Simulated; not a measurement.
**SrO (Fm-3m): Mg_i (void), q = +1**

Aim: the structure, spin and electronic states of Mg_i (void) in SrO (Fm-3m) with charge +1. The model is a cell of 54 host atoms with 1 Mg put in.

Main program and level: unnamed code; plane-wave PAW DFT, r2SCAN; relaxation and single points of a defect supercell at fixed charge in a uniform background.

## 1. Starting point

The cell holds 55 atoms: 27 Sr, 27 O and 1 Mg. Cell: a = 10.947 Å, b = 10.947 Å, c = 10.947 Å, α = 60.0°, β = 60.0°, γ = 60.0°. It derives from SrO (space group Fm-3m). Nearest the centre at fractional (0.250, 0.250, 0.917): Mg55 at 0.00 Å, O26 at 2.23 Å, Sr1 at 2.23 Å, Sr11 at 2.23 Å, O20 at 2.23 Å, Sr23 at 2.23 Å, O8 at 2.23 Å, O30 at 2.23 Å. The cell carries charge +1.

As a file:

```xyz
55
Lattice="0.0000 7.7404 7.7404 7.7404 0.0000 7.7404 7.7404 7.7404 0.0000" Properties=species:S:1:pos:R:3 pbc="T T T"
Sr    2.5801    2.5801    2.5801
O     0.0000    0.0000    0.0000
Sr    5.1603    5.1603    2.5801
O     2.5801    2.5801    0.0000
Sr    7.7404    7.7404    2.5801
O     5.1603    5.1603    0.0000
Sr    5.1603    2.5801    5.1603
O     2.5801    0.0000    2.5801
Sr    7.7404    5.1603    5.1603
O     5.1603    2.5801    2.5801
Sr   10.3205    7.7404    5.1603
O     7.7404    5.1603    2.5801
Sr    7.7404    2.5801    7.7404
O     5.1603    0.0000    5.1603
Sr   10.3205    5.1603    7.7404
O     7.7404    2.5801    5.1603
Sr   12.9007    7.7404    7.7404
O    10.3205    5.1603    5.1603
Sr    2.5801    5.1603    5.1603
O     0.0000    2.5801    2.5801
Sr    5.1603    7.7404    5.1603
O     2.5801    5.1603    2.5801
Sr    7.7404   10.3205    5.1603
O     5.1603    7.7404    2.5801
Sr    5.1603    5.1603    7.7404
O     2.5801    2.5801    5.1603
Sr    7.7404    7.7404    7.7404
O     5.1603    5.1603    5.1603
Sr   10.3205   10.3205    7.7404
O     7.7404    7.7404    5.1603
Sr    7.7404    5.1603   10.3205
O     5.1603    2.5801    7.7404
Sr   10.3205    7.7404   10.3205
O     7.7404    5.1603    7.7404
Sr   12.9007   10.3205   10.3205
O    10.3205    7.7404    7.7404
Sr    2.5801    7.7404    7.7404
O     0.0000    5.1603    5.1603
Sr    5.1603   10.3205    7.7404
O     2.5801    7.7404    5.1603
Sr    7.7404   12.9007    7.7404
O     5.1603   10.3205    5.1603
Sr    5.1603    7.7404   10.3205
O     2.5801    5.1603    7.7404
Sr    7.7404   10.3205   10.3205
O     5.1603    7.7404    7.7404
Sr   10.3205   12.9007   10.3205
O     7.7404   10.3205    7.7404
Sr    7.7404    7.7404   12.9007
O     5.1603    5.1603   10.3205
Sr   10.3205   10.3205   12.9007
O     7.7404    7.7404   10.3205
Sr   12.9007   12.9007   12.9007
O    10.3205   10.3205   10.3205
Mg    9.0305    9.0305    3.8702
```

The host's dielectric constants go in as inputs: 3.86 for the electrons alone, 21.43 with the ions, computed on the host (DFPT, PBEsol, on the r2SCAN cell), and a cell off the functional's own equilibrium shifts the ionic part.

The cell's shortest repeat is 10.9 Å.

Spin is on, and the cell's moment is fixed at 1 μB.

## 2. Relaxing the atoms, r2SCAN

Each atom starts 0.05 Å or so off its site in a random direction: a symmetric start keeps its symmetry, and would miss off-centre moves and Jahn–Teller distortions. Forces are taken at one point at (¼, ¼, ¼). The cell holds 1 electron fewer than the neutral one, with a uniform background that keeps it neutral on the whole. The electron count is odd, so at least one spin is unpaired; this run locks the moment at 1 μB.

The input, qp1_M1.relax/input.yaml:

```yaml
crystal:
  lattice:
    - [0.0, 2.58013597, 2.58013597]
    - [2.58013597, 0.0, 2.58013597]
    - [2.58013597, 2.58013597, 0.0]
  atoms:
    - { symbol: Sr, position: [0.5, 0.5, 0.5] }
    - { symbol: O, position: [0.0, 0.0, 0.0] }
  supercell: [3, 3, 3]
  defects: [{ interstitial: { symbol: Mg, position: [0.25, 0.25, 0.916667] } }]
total_charge: 1
basis:
  ecutwfc: 500
  xc_grid: 2
hamiltonian:
  xc: r2scan
  pseudopotentials: { kind: paw, paw: { folder: soft_1 } }
kpoints:
  mp_grid: { grid: [1, 1, 1], shift: [0.25, 0.25, 0.25] }
magnetization:
  spin_polarized: true
  initial_magnetization: 1
  spin_locking: { lock_magnetization: hard }
scf:
  occupations: { method: fixed }
  max_iter: 100
output:
  forces: true
  charged_corrections: { epsilon: 3.86, static_epsilon: 21.43 }
relax:
  f_tol: 0.02
  max_steps: 80
  random_displacement: { amplitude: 0.05, seed: 6059 }
checkpoint:
  write: "../qp1_M1.relax.run"
  compress: false
  write_wavefunctions: true
  write_every: 100000
```

Command:

```bash
$ dft run input.yaml --threads 4 --pin off --max-ram 15073MiB --backend cpu --events-out ev --progress --plain --runs-dir out
```

Numbers of over 12 decimals in the logs are rounded to 6 here.

The program printed:

```text
[... repeated set-up lines and file paths are left out, and long positions are rounded to six places ...]
Warning: This run holds its total moment fixed (magnetization.spin_locking.lock_magnetization: hard) and mixes its density by anderson or broyden (scf.mixing.algorithm, typed or taken by auto). [...]
Engine: dft, aarch64-unknown-linux-gnu
Pseudopotentials: kind: paw
Pseudopotential: Sr, paw, valence charge 10, recommended cutoff 500 eV (meta_gga), soft_1/Sr.paw
Pseudopotential: O, paw, valence charge 6, recommended cutoff 500 eV (meta_gga), soft_1/O.paw
Pseudopotential: Mg, paw, valence charge 10, recommended cutoff 500 eV (meta_gga), soft_1/Mg.paw
Functional definition: r2SCAN
  parameter k0 = 0.174
  parameter k1 = 0.065
  parameter a1 = 4.9479
  exchange = r2scan_x(k0 = k0, k1 = k1, a1 = a1)
  correlation = r2scan_c
Crystal: 55 atoms, lattice volume = 927.516 Å³
Basis set: ecut = 500 eV, 23505 PW (Γ), exchange–correlation on 160×160×160 points (8 copies of the dense FFT grid, shifted against one another)
Bands: 276, of which v1, the nominal top of the filled ones, is band 221 counted from 1 (220 counted from 0)
Symmetry: 1 space group operations
k-points: 1
Non-local potential: Sr, projectors of the file, l = 0: 3, l = 1: 2, l = 2: 2
Non-local potential: O, projectors of the file, l = 0: 2, l = 1: 2, l = 2: 1
Non-local potential: Mg, projectors of the file, l = 0: 3, l = 1: 2, l = 2: 1
PAW form: soft (Blöchl's): semilocal exchange-correlation on the pseudo side does not see the compensation charge
PAW frozen core: Sr, regenerated for the run's functional (the file was generated under x = pbe(κ = 0.804, μ = 0.219515), c = pbe(β = 0.066725))
PAW frozen core: O, regenerated for the run's functional (the file was generated under x = pbe(κ = 0.804, μ = 0.219515), c = pbe(β = 0.066725))
PAW frozen core: Mg, regenerated for the run's functional (the file was generated under x = pbe(κ = 0.804, μ = 0.219515), c = pbe(β = 0.066725))
PAW one-centre angular grid: Sr, 302 points (default); XC on 160 Gauss nodes
PAW one-centre angular grid: O, 302 points (default); XC on 160 Gauss nodes
PAW one-centre angular grid: Mg, 302 points (default); XC on 224 Gauss nodes
Initial density: superposition of atomic densities (chi_scale 0.1, normalization cell, long waves kept (reshape's long-wave potential 0.16 eV rms))
Starting moments: Σ|m| = 1 μB on 55 of 55 sites
Initial wavefunctions: pseudopotential atomic-orbital guess
Functional: x = r2scan, c = r2scan; τ floored in thin density (d = 2e-4 eV/Å³)
SCF iter   1: F=—  HF=-113358.278011 eV  |F-HF|=—  |Δ(HF+E_count)|=         —  Δρ=3.77e-2 (↑3.77e-2 ↓3.75e-2)  dr2=4.40e1  dr2_τ=4.97e-1  dr2_m=2.78e-2  M=1.000 μB ∫|m|=1.025 μB  β_m=1.20  ethr=3.10e-3  ⟨swp⟩=12.0  Hψ=3348  notcnv=0  defer=102
preconditioner: auto → Resta (q_TF=auto, 2.410 Å⁻¹)  ε∞=3.2  [insulator: Δε(μ)=0.379 eV  Ē_g=15.909 eV  n_scr=228 (ndim 8)  ℏωp=23.7 eV  f_vac=0.000  ε∞_Penn≈3.2]
spin=Collinear: Resta preconditioning applied to the charge; magnetization (m = ρ↑ − ρ↓) channel mixes plain (no charge-response kernel on spin).
SCF iter   2: F=—  HF=-113355.418673 eV  |F-HF|=—  |Δ(HF+E_count)|=    2.86e0  Δρ=1.63e-2 (↑1.63e-2 ↓1.61e-2)  dr2=1.04e1  dr2_τ=1.76e-1  dr2_m=1.80e-3  M=1.000 μB ∫|m|=1.095 μB  β_m=1.20  ethr=3.10e-3  ⟨swp⟩=4.5  Hψ=1201  notcnv=0  defer=105  κ⁻¹=1.0e0(r=1)
SCF iter   3: F=—  HF=-113355.785177 eV  |F-HF|=—  |Δ(HF+E_count)|=   3.67e-1  Δρ=1.04e-2 (↑1.04e-2 ↓1.04e-2)  dr2=4.86e0  dr2_τ=3.68e-2  dr2_m=1.91e-4  M=1.000 μB ∫|m|=1.095 μB  β_m=1.20  ethr=2.36e-3  ⟨swp⟩=2.5  Hψ=611  notcnv=0  defer=106  κ⁻¹=3.7e-2(r=2)
SCF iter   4: F=—  HF=-113357.056119 eV  |F-HF|=—  |Δ(HF+E_count)|=    1.27e0  Δρ=3.52e-3 (↑3.52e-3 ↓3.50e-3)  dr2=5.11e-1  dr2_τ=4.91e-3  dr2_m=6.76e-4  M=1.000 μB ∫|m|=1.115 μB  β_m=1.20  ethr=1.10e-3  ⟨swp⟩=4.0  Hψ=1123  notcnv=0  defer=106  κ⁻¹=7.9e-3(r=3)
SCF iter   5: F=—  HF=-113357.128497 eV  |F-HF|=—  |Δ(HF+E_count)|=   7.24e-2  Δρ=2.12e-3 (↑2.04e-3 ↓2.12e-3)  dr2=1.24e-1  dr2_τ=1.75e-3  dr2_m=1.10e-4  M=1.000 μB ∫|m|=1.097 μB  β_m=1.20  ethr=1.16e-4  ⟨swp⟩=3.5  Hψ=999  notcnv=0  defer=106  κ⁻¹=9.4e-4(r=4)
SCF iter   6: F=—  HF=-113357.161708 eV  |F-HF|=—  |Δ(HF+E_count)|=   3.32e-2  Δρ=5.98e-4 (↑5.98e-4 ↓5.75e-4)  dr2=9.69e-3  dr2_τ=1.56e-4  dr2_m=3.04e-4  M=1.000 μB ∫|m|=1.092 μB  β_m=1.20  ethr=2.82e-5  ⟨swp⟩=6.0  Hψ=918  notcnv=0  defer=107  κ⁻¹=1.4e-4(r=5)
SCF iter   7: F=—  HF=-113357.165679 eV  |F-HF|=—  |Δ(HF+E_count)|=   3.97e-3  Δρ=3.52e-4 (↑3.52e-4 ↓3.43e-4)  dr2=4.33e-3  dr2_τ=5.99e-5  dr2_m=3.67e-6  M=1.000 μB ∫|m|=1.093 μB  β_m=1.20  ethr=2.20e-6  ⟨swp⟩=2.0  Hψ=637  notcnv=0  defer=107  κ⁻¹=4.3e-5(r=6)
SCF iter   8: F=—  HF=-113357.166890 eV  |F-HF|=—  |Δ(HF+E_count)|=   1.21e-3  Δρ=1.23e-4 (↑1.22e-4 ↓1.23e-4)  dr2=2.73e-4  dr2_τ=1.27e-5  dr2_m=1.24e-5  M=1.000 μB ∫|m|=1.094 μB  β_m=1.20  ethr=9.81e-7  ⟨swp⟩=4.0  Hψ=909  notcnv=0  defer=107  κ⁻¹=1.2e-5(r=7)
SCF iter   9: F=—  HF=-113357.167103 eV  |F-HF|=—  |Δ(HF+E_count)|=   2.13e-4  Δρ=6.81e-5 (↑6.72e-5 ↓6.81e-5)  dr2=6.85e-5  dr2_τ=2.54e-6  dr2_m=3.45e-7  M=1.000 μB ∫|m|=1.093 μB  β_m=1.20  ethr=6.18e-8  ⟨swp⟩=3.5  Hψ=845  notcnv=0  defer=107  κ⁻¹=1.7e-6(r=8)
SCF iter  10: F=—  HF=-113357.167155 eV  |F-HF|=—  |Δ(HF+E_count)|=   5.21e-5  Δρ=3.98e-5 (↑3.98e-5 ↓3.93e-5)  dr2=2.21e-5  dr2_τ=8.91e-7  dr2_m=8.87e-8  M=1.000 μB ∫|m|=1.093 μB  β_m=1.20  ethr=1.55e-8  ⟨swp⟩=2.5  Hψ=705  notcnv=0  defer=107  κ⁻¹=2.1e-6(r=8)
SCF iter  11: F=—  HF=-113357.167176 eV  |F-HF|=—  |Δ(HF+E_count)|=   2.13e-5  Δρ=9.79e-6 (↑9.79e-6 ↓9.42e-6)  dr2=1.67e-6  dr2_τ=6.25e-8  dr2_m=6.83e-8  M=1.000 μB ∫|m|=1.093 μB  β_m=1.20  ethr=2.27e-9  ⟨swp⟩=5.5  Hψ=1877  notcnv=0  κ⁻¹=6.4e-7(r=8)
SCF iter  12: F=-113357.167178 eV  HF=-113357.167178 eV  |F-HF|=1.60e-10  |Δ(HF+E_count)|=   1.40e-6  Δρ=3.50e-6 (↑3.24e-6 ↓3.50e-6)  dr2=2.57e-7  dr2_τ=8.06e-9  dr2_m=6.70e-9  M=1.000 μB ∫|m|=1.093 μB  ethr=3.80e-10  ⟨swp⟩=5.0  Hψ=1369  notcnv=0
SCF 1 converged in 12 iterations: F = -113357.167178 eV  dr2 = 2.57e-7
  greatest PAW one-centre occupation: 1.000 electrons in one spin orbital (limit 2), on the Mg atom at site 54 (counted from 0), in its partial waves of l = 0
relax step   1: F+E_penalty+E_count = -113357.16717765 eV  Δ(F+E_penalty+E_count) = +0.000e0 eV  max|allowed force component| = 4.393e0 eV/Å  Δτ_max = 0.0000 Å  (12 SCF iters, dr2 threshold 1.00e-5 eV, accepted)
[... the SCF cycles and remarks between the steps are left out from here to the last step ...]
[...]
SCF iter   4: F=—  HF=-113363.430571 eV  |F-HF|=—  |Δ(HF+E_count)|=   4.19e-5  Δρ=2.88e-5 (↑1.97e-5 ↓2.88e-5)  dr2=1.88e-5  dr2_τ=3.40e-7  dr2_m=1.47e-6  M=1.000 μB ∫|m|=1.158 μB  β_m=1.20  ethr=5.06e-8  ⟨swp⟩=2.0  Hψ=782  notcnv=0  defer=95  κ⁻¹=4.7e-3(r=3)
SCF iter   5: F=—  HF=-113363.432347 eV  |F-HF|=—  |Δ(HF+E_count)|=   1.78e-3  Δρ=1.16e-5 (↑1.16e-5 ↓1.11e-5)  dr2=5.38e-6  dr2_τ=5.13e-8  dr2_m=2.20e-8  M=1.000 μB ∫|m|=1.158 μB  β_m=1.20  ethr=4.26e-9  ⟨swp⟩=2.0  Hψ=890  notcnv=0  defer=95  κ⁻¹=8.8e-4(r=4)
SCF iter   6: F=—  HF=-113363.432348 eV  |F-HF|=—  |Δ(HF+E_count)|=   5.10e-7  Δρ=5.25e-6 (↑4.65e-6 ↓5.25e-6)  dr2=1.05e-6  dr2_τ=1.03e-8  dr2_m=3.00e-8  M=1.000 μB ∫|m|=1.158 μB  β_m=1.20  ethr=1.22e-9  ⟨swp⟩=2.0  Hψ=602  notcnv=0  defer=95  κ⁻¹=4.4e-4(r=5)
SCF iter   7: F=—  HF=-113363.432348 eV  |F-HF|=—  |Δ(HF+E_count)|=  4.37e-11  Δρ=2.53e-6 (↑2.53e-6 ↓2.20e-6)  dr2=1.69e-7  dr2_τ=2.02e-9  dr2_m=1.14e-8  M=1.000 μB ∫|m|=1.158 μB  β_m=1.20  ethr=2.38e-10  ⟨swp⟩=2.5  Hψ=842  notcnv=0  defer=95  κ⁻¹=1.4e-4(r=6)
SCF iter   8: F=—  HF=-113363.432348 eV  |F-HF|=—  |Δ(HF+E_count)|=   2.84e-8  Δρ=1.52e-6 (↑1.47e-6 ↓1.52e-6)  dr2=6.26e-8  dr2_τ=1.07e-9  dr2_m=8.63e-10  M=1.000 μB ∫|m|=1.158 μB  β_m=1.20  ethr=2.27e-11  ⟨swp⟩=4.5  Hψ=1866  notcnv=0  κ⁻¹=2.9e-5(r=7)
SCF iter   9: F=—  HF=-113363.432348 eV  |F-HF|=—  |Δ(HF+E_count)|=   4.31e-9  Δρ=9.05e-7 (↑9.05e-7 ↓7.83e-7)  dr2=1.67e-8  dr2_τ=3.32e-10  dr2_m=6.88e-10  M=1.000 μB ∫|m|=1.158 μB  β_m=1.20  ethr=1.42e-11  ⟨swp⟩=3.5  Hψ=1435  notcnv=0  κ⁻¹=7.3e-6(r=8)
SCF iter  10: F=-113363.432348 eV  HF=-113363.432348 eV  |F-HF|=1.46e-10  |Δ(HF+E_count)|=   1.67e-9  Δρ=2.94e-7 (↑2.73e-7 ↓2.94e-7)  dr2=1.67e-9  dr2_τ=3.57e-11  dr2_m=5.23e-11  M=1.000 μB ∫|m|=1.158 μB  ethr=3.79e-12  ⟨swp⟩=3.5  Hψ=1380  notcnv=0
SCF 9 converged in 10 iterations: F = -113363.432348 eV  dr2 = 1.67e-9
relax step   9: F+E_penalty+E_count = -113363.43234757 eV  Δ(F+E_penalty+E_count) = -2.016e-4 eV  max|allowed force component| = 6.223e-3 eV/Å  Δτ_max = 0.0044 Å  (10 SCF iters, accepted)
NSCF: frozen V_eff on 1 k-points
the band table was solved once a step of the walk had ended and its energy, with any forces and stress, was formed, with the checks that follow a solve (2924 applications of the Hamiltonian). They found nothing against the state; [...]
iter 1 solved again at ethr=1.00e-12 eV; its pass at ethr=3.10e-3 eV (dr2=1.80e-9 eV) is discarded
SCF iter   1: F=—  HF=-113363.432348 eV  |F-HF|=—  |Δ(HF+E_count)|=         —  Δρ=2.93e-7 (↑2.73e-7 ↓2.93e-7)  dr2=1.69e-9  dr2_τ=3.54e-11  dr2_m=5.18e-11  M=1.000 μB ∫|m|=1.158 μB  β_m=1.20  ethr=1.00e-12  ⟨swp⟩=2.0  Hψ=1963  notcnv=0
SCF iter   2: F=-113363.432348 eV  HF=-113363.432348 eV  |F-HF|=4.80e-10  |Δ(HF+E_count)|=  1.02e-10  Δρ=2.09e-7 (↑2.09e-7 ↓2.02e-7)  dr2=1.01e-9  dr2_τ=2.00e-11  dr2_m=6.21e-12  M=1.000 μB ∫|m|=1.158 μB  ethr=1.00e-12  ⟨swp⟩=2.0  Hψ=970  notcnv=0
SCF 10 converged in 2 iterations: F = -113363.432348 eV  dr2 = 1.01e-9
NSCF: frozen V_eff on 1 k-points
the band table was solved once a step of the walk had ended and its energy, with any forces and stress, was formed, with the checks that follow a solve (1952 applications of the Hamiltonian). They found nothing against the state; [...]
SCF converged after 2 iterations
Stability not checked: this state was not tested for a lower state beside it, because the mixer in use, unlike msr1, does not test its closes by its own steps (another_mixer; see scf.mixing.algorithm and scf.lower_state_search)
Magnetization: 1.0000 μB (221.0000 up, 220.0000 down)
Absolute magnetization: 1.1506 μB (∫|ρ↑−ρ↓|, with the PAW one-centre terms)
Spin contamination: 0.0004 ħ² per cell (⟨S²⟩ above its minimum at these occupations)
Per-site moments (μB) at R_I (Å): [(0.014970, 0.995852), (-0.000601155, 0.996433), (0.014991, 1.058393), [... 52 left out ...]
Free energy (F): -113363.432348 eV
Harris-Foulkes:  -113363.432348 eV  (|F-HF|=4.80e-10)
Internal energy: -113363.432348 eV  (E = F + TS)
E sigma→0 (E₀):  -113363.432348 eV
Fermi energy:    11.870741 (↑ 11.870741, ↓ 7.613676) eV
--- Per-component energies (eV) ---
  E_band       = -2183.813146
  E_kinetic    = 11026.001192
  E_local      = -25902.348306  (includes V_loc(G=0)·N_el)
  E_nonlocal   = 7863.877252
  E_hartree    = 7155.307635
  E_xc         = -6449.847047
  E_vxc        = -7477.884660  (∫ρ·V_xc dr)
  E_paw        = -77962.978915  (= ΣΔE_a)
  E_vpaw       = -2432.605765  (= ΣTr[D̂ρ^β])
  E_aug_tail   = 0.007373  (compensation charges beyond the density's cutoff)
  E_vtau       = 428.524525  (kinetic-family band-sum trace: ∫τ·v_τ [+ j·A + Jᵃ·Aᵃ] dr)
  E_ewald      = -29088.619936
  E_core_change = -4.831596  (= ΣΔE_core)
  E_smearing   = -0.000000  (= −TS)
  E_closure    = -0.000000  (closes the sum)
  E_deformation_potential = 18.843325  (in the stress; not in F)
  Σ components = -113363.432348   (vs F -113363.432348, Δ=0.00e0)
--- Forces (eV/Å), atoms counted from 1 ---
  atom   1  Sr     0.00468777    -0.00635103     0.00497937
  atom   2  O      0.00124438     0.00068260    -0.00277418
  [... 2 atoms left out ...]
  atom   5  Sr    -0.00610526     0.00063869     0.00111274
  [... 2 atoms left out ...]
  atom   8  O      0.00121490    -0.00237864    -0.00491422
  [... 1 atom left out ...]
  atom  10  O     -0.00048012     0.00175358     0.00115368
  atom  11  Sr     0.00517274     0.00585419    -0.00140236
  [... 8 atoms left out ...]
  atom  20  O      0.00273762     0.00273447    -0.00116532
  [... 2 atoms left out ...]
  atom  23  Sr    -0.00154325    -0.00483865    -0.00048515
  [... 2 atoms left out ...]
  atom  26  O     -0.00385265    -0.00148687    -0.00272160
  [... 3 atoms left out ...]
  atom  30  O     -0.00004487    -0.00182848     0.00352717
  [... 24 atoms left out ...]
  atom  55  Mg    -0.00285766     0.00588715    -0.00248378
  max |Σ_I F_I| component: 8.52e-3 eV/Å
--- Charged-cell corrections in eV (Makov–Payne, q = +1.000 e, ε = 21.430) ---
  F (periodic)     = -113363.432348  (uncorrected; the corrections below are reported, never added to it)
  E_corr1          = +0.099502  (monopole, q²α_M/2εL)
  F Makov-Payne    = -113363.332846  (F + E_corr1; no measured alignment; for a localised charge, not one spread in a band: unchecked)
  no potential alignment in this run, which stands beside a crystal: run the host's input off dft write-host-input, and read the two finished runs by dft place-levels (neither reads a slab, a wire or a sheet, whose cell leaves a vacuum)
--- Band table (eV) ---
  k-point 0 ↑: bands = ["-68.2793", "-33.4158", "-33.4105", "-33.4096", [... 268 left out ...] "15.7534", "15.7656", "15.9991", "16.0189"]
  k-point 0 ↓: bands = ["-68.2786", "-33.4137", "-33.4099", "-33.4089", [... 268 left out ...] "15.7904", "15.7950", "16.0405", "16.0488"]
--- Relaxed structure (9 steps of the walk, 8 accepted, 0 SCFs on fresh bases) ---
  F+E_penalty+E_count = -113363.43234757 eV   max|allowed force component| = 6.223e-3 eV/Å
  atoms:
    - { symbol: Sr, position: [0.151233, 0.151259, 0.210838] }
    - { symbol: O, position: [-0.002102, -0.001585, 0.001123] }
    [... 2 atoms left out ...]
    - { symbol: Sr, position: [0.152775, 0.153368, 0.819778] }
    [... 2 atoms left out ...]
    - { symbol: O, position: [0.028346, 0.324102, -0.008724] }
    [... 1 atom left out ...]
    - { symbol: O, position: [-0.003455, 0.335705, 0.337042] }
    - { symbol: Sr, position: [0.153155, 0.541753, 0.818432] }
    [... 8 atoms left out ...]
    - { symbol: O, position: [0.323295, 0.029145, -0.008831] }
    [... 2 atoms left out ...]
    - { symbol: Sr, position: [0.540837, 0.153697, 0.818946] }
    [... 2 atoms left out ...]
    - { symbol: O, position: [0.322962, 0.323715, -0.008095] }
    [... 3 atoms left out ...]
    - { symbol: O, position: [0.322452, 0.323119, 0.697798] }
    [... 24 atoms left out ...]
    - { symbol: Mg, position: [0.248868, 0.249897, 0.919265] }
```

Run time: 8.3 min. Hardware: 4 threads of Arm Neoverse V1, shared host; peak memory 3.9 GiB.

The steps of the relaxation:

```tsv
step	energy less that of the first step (eV)	largest force component (eV/Å)
1	0.0000	4.3934
2	-4.2748	1.8932
3	-6.1000	0.3601
4	-6.2312	0.2014
5	-6.2607	0.0764
6	-6.2600	0.0872
7	-6.2648	0.0172
8	-6.2650	0.0132
9	-6.2652	0.0062
```

Relaxation step 6 was tried and not accepted.

The atoms that moved most (Å, from the sites as typed, ahead of the random displacement, the mean shift of all atoms taken out):

```tsv
atom	dx	dy	dz	length
Sr1	0.218	0.222	-0.234	0.389
Sr11	0.203	-0.221	0.223	0.374
Sr23	-0.217	0.204	0.220	0.370
Sr5	-0.213	-0.213	-0.206	0.365
O30	0.157	0.156	-0.159	0.272
O20	0.152	-0.147	0.152	0.261
O8	-0.144	0.151	0.153	0.259
O26	-0.142	-0.144	-0.150	0.252
```

The largest force component ends at 0.0062 eV/Å, within the tolerance of 0.02 eV/Å. The energy fell by 6.27 eV, counted from the randomly displaced start.

Neighbours of Mg55 at the end:

```tsv
atom	distance (Å)
O8	1.971
O26	1.971
O20	1.973
O30	1.979
Sr1	2.606
Sr11	2.609
Sr23	2.610
Sr5	2.611
```

(Part 1 of 2 ends here.)

[Logs are printed without paths, hosts, clocks, repeated set-up lines and the standing remarks that a program may print on its own settings, such as how far it seeks lower states.]

[Hosts, paths, dates, database ids (printed as entryN), source tags and the programs' standing remarks are cut or masked in the printed files.]

[A defect's name tells the site on which it was built; relaxed atoms can leave that site.]

[For some hosts the program warned that the k-mesh of the response run may be too coarse for force constants and the static dielectric constant; such warnings are not shown here.]
